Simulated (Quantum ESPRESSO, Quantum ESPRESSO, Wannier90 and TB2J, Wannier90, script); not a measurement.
# KTiS2: a test of exchange couplings that could not be completed

Aim: exchange couplings of KTiS2 from a Wannier model, and a test of them on the energies of other orders.

Main program and level: Quantum ESPRESSO, Wannier90 and TB2J; PBE, plane waves, collinear spins.

## Step 1: Starting point

The structure is trigonal, space group R-3m (No. 166). Conventional cell: a = 3.663 Å, b = 3.663 Å, c = 21.891 Å, α = 90.00°, β = 90.00°, γ = 120.00°. K has 6 S at 3.10 Å nearest. Ti has 6 S at 2.52 Å nearest. S has 3 Ti at 2.52 Å and 3 K at 3.10 Å nearest. Farther neighbours and most contacts between anions are not listed.

The cell is taken from the Materials Project. The cell comes from a database of computed structures and need not be a phase that has been made.

## Step 2: Self-consistent run

Isotropic couplings come from the two spin channels of a collinear state, so this run has no spin–orbit coupling. It also sets the energy scale for the windows.

Starting order: parallel moments.

The input, scf.in:

```
&control
  calculation = 'scf', prefix = 'w', outdir = './tmp', pseudo_dir = './pseudo'
/
&system
  ibrav = 0, nat = 4, ntyp = 3
  ecutwfc = 71
  occupations = 'smearing', smearing = 'fd', degauss = 0.003675
  nbnd = 25
  nspin = 2
  starting_magnetization(2) = 0.125
/
&electrons
  conv_thr = 1e-09, mixing_beta = 0.4, mixing_mode = 'plain', electron_maxstep = 100
/
CELL_PARAMETERS angstrom
 1.83127795 1.05728882 7.29687015
 -1.83127795 1.05728882 7.29687015
 0.00000000 -2.11457764 7.29687015
ATOMIC_SPECIES
 K 1.0 K.upf
 Ti 1.0 Ti.upf
 S 1.0 S.upf
ATOMIC_POSITIONS crystal
 K 0.50000000 0.50000000 0.50000000
 Ti 0.00000000 0.00000000 0.00000000
 S 0.72947400 0.72947400 0.72947400
 S 0.27052600 0.27052600 0.27052600
K_POINTS automatic
 7 7 7 0 0 0
```

The run is started by

```
OMP_NUM_THREADS=1 mpirun -n 4 pw.x -nk 4 -in scf.in > scf.out
```

The program printed:

```text
[excerpt: banner, timings and solver notes left out]
Program PWSCF v.7.5 starts
     bravais-lattice index     =            0
     lattice parameter (alat)  =      14.3564  a.u.
     unit-cell volume          =     572.0479 (a.u.)^3
     number of atoms/cell      =            4
     number of atomic types    =            3
     number of electrons       =        33.00
     number of Kohn-Sham states=           25
     kinetic-energy cutoff     =      71.0000  Ry
     charge density cutoff     =     284.0000  Ry
     scf convergence threshold =      1.0E-09
     mixing beta               =       0.4000
     number of iterations used =            8  plain     mixing
     Exchange-correlation= PBE
                           (   1   4   3   4   0   0   0)
     celldm(1)=  14.356416  celldm(2)=   0.000000  celldm(3)=   0.000000
     celldm(4)=   0.000000  celldm(5)=   0.000000  celldm(6)=   0.000000
     crystal axes: (cart. coord. in units of alat)
               a(1) = (   0.241050   0.139170   0.960482 )
               a(2) = (  -0.241050   0.139170   0.960482 )
               a(3) = (   0.000000  -0.278341   0.960482 )
     reciprocal axes: (cart. coord. in units 2 pi/alat)
               b(1) = (  2.074259  1.197574  0.347048 )
               b(2) = ( -2.074259  1.197574  0.347048 )
               b(3) = ( -0.000000 -2.395148  0.347048 )
     PseudoPot. # 1 for K  read from file:
     ./pseudo/K.upf
     Pseudo is Norm-conserving + core correction, Zval =  9.0
     Generated using ONCVPSP code by D. R. Hamann
     PseudoPot. # 2 for Ti read from file:
     ./pseudo/Ti.upf
     Pseudo is Norm-conserving + core correction, Zval = 12.0
     Generated using ONCVPSP code by D. R. Hamann
     PseudoPot. # 3 for S  read from file:
     ./pseudo/S.upf
     Pseudo is Norm-conserving + core correction, Zval =  6.0
     Generated using ONCVPSP code by D. R. Hamann
     atomic species   valence    mass     pseudopotential
     K                 9.00     1.00000     K ( 1.00)
     Ti               12.00     1.00000     Ti( 1.00)
     S                 6.00     1.00000     S ( 1.00)
     Starting magnetic structure
     atomic species   magnetization
     K               0.000
     Ti              0.125
     S               0.000
[... cut ...]
          k =-0.2963 1.5397 0.1487 (  5781 PWs)   bands (ev):
   -48.9768 -25.3264 -25.2942 -25.0525 -22.5965  -6.4777  -6.1606  -6.1058
    -4.4863  -4.1566   3.4636   3.8058   4.7257   5.0256   5.4711   5.8680
     8.9828   9.6617   9.9704  10.8601  11.0541  12.2960  13.0768  14.1257
    14.2143
          k = 1.4816 0.8554-0.1983 (  5782 PWs)   bands (ev):
   -48.9780 -25.3150 -25.2851 -25.0558 -22.6138  -6.3833  -6.2506  -6.0413
    -4.6658  -4.2373   3.6850   3.8921   4.8661   5.1472   6.1039   6.1210
     8.7055   9.7570   9.9620  10.6260  10.9164  12.1616  13.1477  13.7517
    14.4411
          k = 0.0000-0.0000 0.4462 (  5788 PWs)   bands (ev):
   -48.9808 -25.2762 -25.2762 -25.0633 -22.6537  -6.5605  -5.9665  -5.9665
    -5.0140  -4.4347   3.5777   5.0310   5.0310   5.4953   6.9473   6.9473
     9.0744   9.0744   9.6743  11.1075  11.1493  11.1493  12.9642  13.9006
    14.3000
          k = 0.0000 2.0530 0.1487 (  5769 PWs)   bands (ev):
   -48.9800 -25.2882 -25.2790 -25.0610 -22.6415  -6.4708  -6.1023  -5.9898
    -4.8972  -4.3828   3.7174   4.3773   5.0730   6.0278   6.0364   6.6112
     9.0343   9.4126   9.9018  10.4601  10.9603  11.6056  13.7256  13.8041
    14.2302
     the Fermi energy is     8.4973 ev
!    total energy              =    -223.36764193 Ry
     estimated scf accuracy    <          6.6E-10 Ry
     smearing contrib. (-TS)   =      -0.00104235 Ry
     internal energy E=F+TS    =    -223.36659958 Ry
     The total energy is F=E-TS. E is the sum of the following terms:
     one-electron contribution =     -88.98106032 Ry
     hartree contribution      =      55.77130082 Ry
     xc contribution           =     -43.10237304 Ry
     ewald contribution        =    -147.05446704 Ry
     total magnetization       =     0.94 Bohr mag/cell
     absolute magnetization    =     1.07 Bohr mag/cell
     convergence has been achieved in  13 iterations
     XML data file, charge density, pseudopotentials, collected wavefunctions
     Called by init_run:
     Called by electrons:
     Called by c_bands:
     Called by *egterg:
     Called by h_psi:
                                        0.00s GPU  (    1383 calls)
     General routines
     Parallel routines
=------------------------------------------------------------------------------=
   JOB DONE.
=------------------------------------------------------------------------------=
=------------------------------------------------------------------------------=
   JOB DONE.
=------------------------------------------------------------------------------=
```

Elapsed: 6.7 min, on 4 MPI ranks of Intel Xeon at 2.70GHz, shared host; 27 min of CPU time.

Read from the output:

- Fermi energy: 8.497 eV
- magnetization: 0.94 μB
- absolute magnetization: 1.07 μB

Spin moment in the sphere by atom:

```tsv
atom	spin moment in the sphere (μB)
K1	0.004
Ti2	0.717
S3	-0.017
S4	-0.017
```

The run ends ferromagnetic, in the typed pattern.

## Step 3: Non-self-consistent run

This interface needs every point of a uniform mesh, without symmetry, and many empty states for the outer window.

The input, nscf.in:

```
&control
  calculation = 'nscf', prefix = 'w', outdir = './tmp', pseudo_dir = './pseudo', verbosity = 'low'
/
&system
  ibrav = 0, nat = 4, ntyp = 3
  ecutwfc = 71
  occupations = 'smearing', smearing = 'fd', degauss = 0.003675
  nbnd = 31
  nspin = 2
  starting_magnetization(2) = 0.125
  nosym = .true., noinv = .true.
/
&electrons
  conv_thr = 1e-09, mixing_beta = 0.4, mixing_mode = 'plain', electron_maxstep = 100, diago_full_acc = .true.
/
CELL_PARAMETERS angstrom
 1.83127795 1.05728882 7.29687015
 -1.83127795 1.05728882 7.29687015
 0.00000000 -2.11457764 7.29687015
ATOMIC_SPECIES
 K 1.0 K.upf
 Ti 1.0 Ti.upf
 S 1.0 S.upf
ATOMIC_POSITIONS crystal
 K 0.50000000 0.50000000 0.50000000
 Ti 0.00000000 0.00000000 0.00000000
 S 0.72947400 0.72947400 0.72947400
 S 0.27052600 0.27052600 0.27052600
K_POINTS crystal
125
 0.0000000000 0.0000000000 0.0000000000 0.00800000
 0.0000000000 0.0000000000 0.2000000000 0.00800000
 0.0000000000 0.0000000000 0.4000000000 0.00800000
 ... (the rest of the uniform mesh)
```

The run is started by

```
OMP_NUM_THREADS=1 mpirun -n 4 pw.x -nk 4 -in nscf.in > nscf.out
```

The program printed:

```text
[excerpt: banner, timings and solver notes left out]
[banner, memory and clock lines left out]
     bravais-lattice index     =            0
     lattice parameter (alat)  =      14.3564  a.u.
     unit-cell volume          =     572.0479 (a.u.)^3
     number of atoms/cell      =            4
     number of atomic types    =            3
     number of electrons       =        33.00
     number of Kohn-Sham states=           31
     kinetic-energy cutoff     =      71.0000  Ry
     charge density cutoff     =     284.0000  Ry
[...]
new r_m :   0.1370 (alat units)  1.9661 (a.u.) for type    3
     The potential is recalculated from file :
     ./tmp/w.save/charge-density
     Starting wfcs are   23 randomized atomic wfcs +    8 random wfcs
     Band Structure Calculation
     End of band structure calculation
     Number of k-points >= 100: set verbosity='high' to print the bands.
     the Fermi energy is     8.4850 ev
     (compare with:     8.4973 eV, computed in scf)
     XML data file, pseudopotentials, collected wavefunctions
                                        0.00s GPU  (    4319 calls)
                                        0.00s GPU  (    4319 calls)
```

Run time: 20 min. Hardware: 4 MPI ranks; 78 min of CPU time.

## Step 4: The interface to Wannier90, spin up

Overlaps and projections are written for Wannier90; the same call with spin_component = 'down' serves the other channel.

The input, pw2wan.in:

```
&inputpp
  outdir = './tmp', prefix = 'w', seedname = 'w_up'
  write_mmn = .true., write_amn = .true., spin_component = 'up'
/
```

The run is started by

```
OMP_NUM_THREADS=1 mpirun -n 4 pw2wannier90.x -in pw2wan.in > pw2wannier90_up.out
```

The program printed:

```text
[excerpt: banner, timings and solver notes left out]
[banner, memory and clock lines left out]
     Reading nscf_save data
     ./tmp/w.save/
     IMPORTANT: XC functional enforced from input :
     Exchange-correlation= PBE
                           (   1   4   3   4   0   0   0)
     Any further DFT definition will be discarded
     Please, verify this is what you really want
     Reading collected, re-writing distributed wavefunctions
      Spin CASE ( up )
  Wannier mode is: standalone
  -----------------
  *** Reading nnkp
  -----------------
[...]
[... cut ...]
    0.000000    0.000000    0.779518  1  2  1    1.000000
    0.000000    0.000000    0.779518  1  3  1    1.000000
  Reading data about k-point neighbours
  All neighbours are found
  Opening pp-files
  *** Compute  A projections
  Number of local k points =      250
  AMN calculated
  ---------------
  *** Compute  M
  ---------------
  Number of local k points =      250
  MMN calculated
  *** Orbital terms are not computed
  *** SHC terms are not computed
  ----------------
  *** Write bands
  ----------------
  *** Plot info is not printed
  *** Parity info is not printed
  ------------
  *** Stop pp
  ------------
     Internal routines:
     Internal routines:
```

Elapsed: 62 s, on 4 MPI ranks; 4 min of CPU time.

## Step 5: Wannier90, spin up

The subspace is chosen for smoothness across the zone with the frozen states kept; with no localisation steps the functions are the projections of the trial orbitals on that subspace.

The input, w_up.win:

```
num_wann = 14
num_bands = 23
exclude_bands = 1-8
dis_win_max = 16.98
dis_froz_max = 11.5
dis_num_iter = 100
dis_conv_tol = 1e-7
dis_mix_ratio = 0.8
num_iter = 0
conv_tol = 1e-6
conv_window = 4
num_print_cycles = 50
guiding_centres = true
write_hr = true
write_xyz = true
begin projections
f=0.000000,0.000000,0.000000:s;d
f=0.729474,0.729474,0.729474:s;p
f=0.270526,0.270526,0.270526:s;p
end projections
begin unit_cell_cart
ang
 1.83127795 1.05728882 7.29687015
 -1.83127795 1.05728882 7.29687015
 0.00000000 -2.11457764 7.29687015
end unit_cell_cart
begin atoms_frac
K 0.50000000 0.50000000 0.50000000
Ti 0.00000000 0.00000000 0.00000000
S 0.72947400 0.72947400 0.72947400
S 0.27052600 0.27052600 0.27052600
end atoms_frac
mp_grid = 5 5 5
begin kpoints
 0.0000000000 0.0000000000 0.0000000000
 0.0000000000 0.0000000000 0.2000000000
 0.0000000000 0.0000000000 0.4000000000
 ... (the rest of the uniform mesh)
end kpoints
```

The run is started by

```
OMP_NUM_THREADS=1 mpirun -n 4 wannier90.x w_up > wannier90_up.out
```

The program printed:

```text
[excerpt: banners, tables of k-points and intermediate centres left out]
                                    SYSTEM
                                    ------
                              Lattice Vectors (Ang)
                    a_1     1.831278   1.057289   7.296870
                    a_2    -1.831278   1.057289   7.296870
                    a_3     0.000000  -2.114578   7.296870
                   Unit Cell Volume:      84.76875  (Ang^3)
                        Reciprocal-Space Vectors (Ang^-1)
                    b_1     1.715519   0.990456   0.287027
[...]
 All done: wannier90 exiting
```

Wannier90's subspace iteration was stopped at its cap, which is common practice; the check of the interpolation is the first test of the model.

Numbers from this step:

```yaml
gauge_invariant_spread: 23.58 Å²
diagonal_spread: 6.379 Å²
off_diagonal_spread: 8.303 Å²
total_spread: 38.26 Å²
```

Interpolated by postw90 (geninterp) along a path through the zone, the model misses the run's bands near the Fermi energy by 14 meV r.m.s. (56 meV at most).

(Part 1 of 2 ends here.)

[Logs and program files are shortened in this print: banners, set-up blocks, solver, clock and traceback lines can be left out without a mark of their own.]

[Logs are printed without paths, hosts, clocks, repeated set-up lines and the standing remarks that a program may print on its own settings, such as how far it seeks lower states.]

[Hosts, paths, dates, database ids (printed as entryN), source tags and the programs' standing remarks are cut or masked in the printed files.]

[Where a cell is said to come from a database of computed structures, the database is the Materials Project.]

[Lattice constants of own cells that a recipe calls measured were typed without a cited source.]
